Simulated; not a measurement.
In doubt: masses and optical values from hybrid runs of this build are listed as unsure, which bears on the screening that GW takes from such a start.

Rows from a G0W0 calculation on In2O3 (R-3c) (G0W0 on Hartree-Fock, plane waves, PAW; 4×4×4 mesh, 526 empty bands, screening to 150 eV), in eV. Spin-orbit coupling is left out.

```tsv
row	k	band	start	Σx	Σc at the solution	Vxc
A	Γ	c2	20.017	-7.085	-3.154	-7.095
B	Γ	v1	3.994	-27.589	2.769	-27.580
C	Γ	v3	3.621	-26.910	2.823	-26.903
D	Γ	c1	15.319	-9.736	-2.911	-9.759
E	Γ	c3	21.591	-10.483	-3.486	-10.488
```

Work out each quasiparticle level and how far it moved.

The quasiparticle equation reads E = start + Σx + Σc(E) − Vxc.

```tsv
row	E (eV)	shift (eV)
A	16.873	−3.144
B	6.753	+2.759
C	6.436	+2.816
D	12.432	−2.887
E	18.110	−3.481
```

Limits: not at the basis limit; no spin-orbit coupling.

Cost of the run (G0W0, Hartree-Fock, In2O3, 10 atoms, k-mesh 4×4×4, cutoff 420 eV, 526 empty bands, screening cutoff 150 eV, contour deformation): 2.7 min of wall time on 1 × NVIDIA H100 80GB HBM3 (shared by up to 6 runs) with 3 threads of AMD EPYC 7R13 (Zen 3), shared host.

[Paths, hosts, dates, memory and timing lines, banners, echoed tables and standing remarks are left out of the program output.]

[Logs are printed without paths, hosts, clocks, repeated set-up lines and the standing remarks that a program may print on its own settings, such as how far it seeks lower states.]

[Runs of the session that timed out or met a known fault of the program may be left out.]

[Cells called generated may have been cut or substituted from an entry of the Crystallography Open Database or the Materials Project.]

[Hosts, paths, dates, database ids (printed as entryN), source tags and the programs' standing remarks are cut or masked in the printed files.]
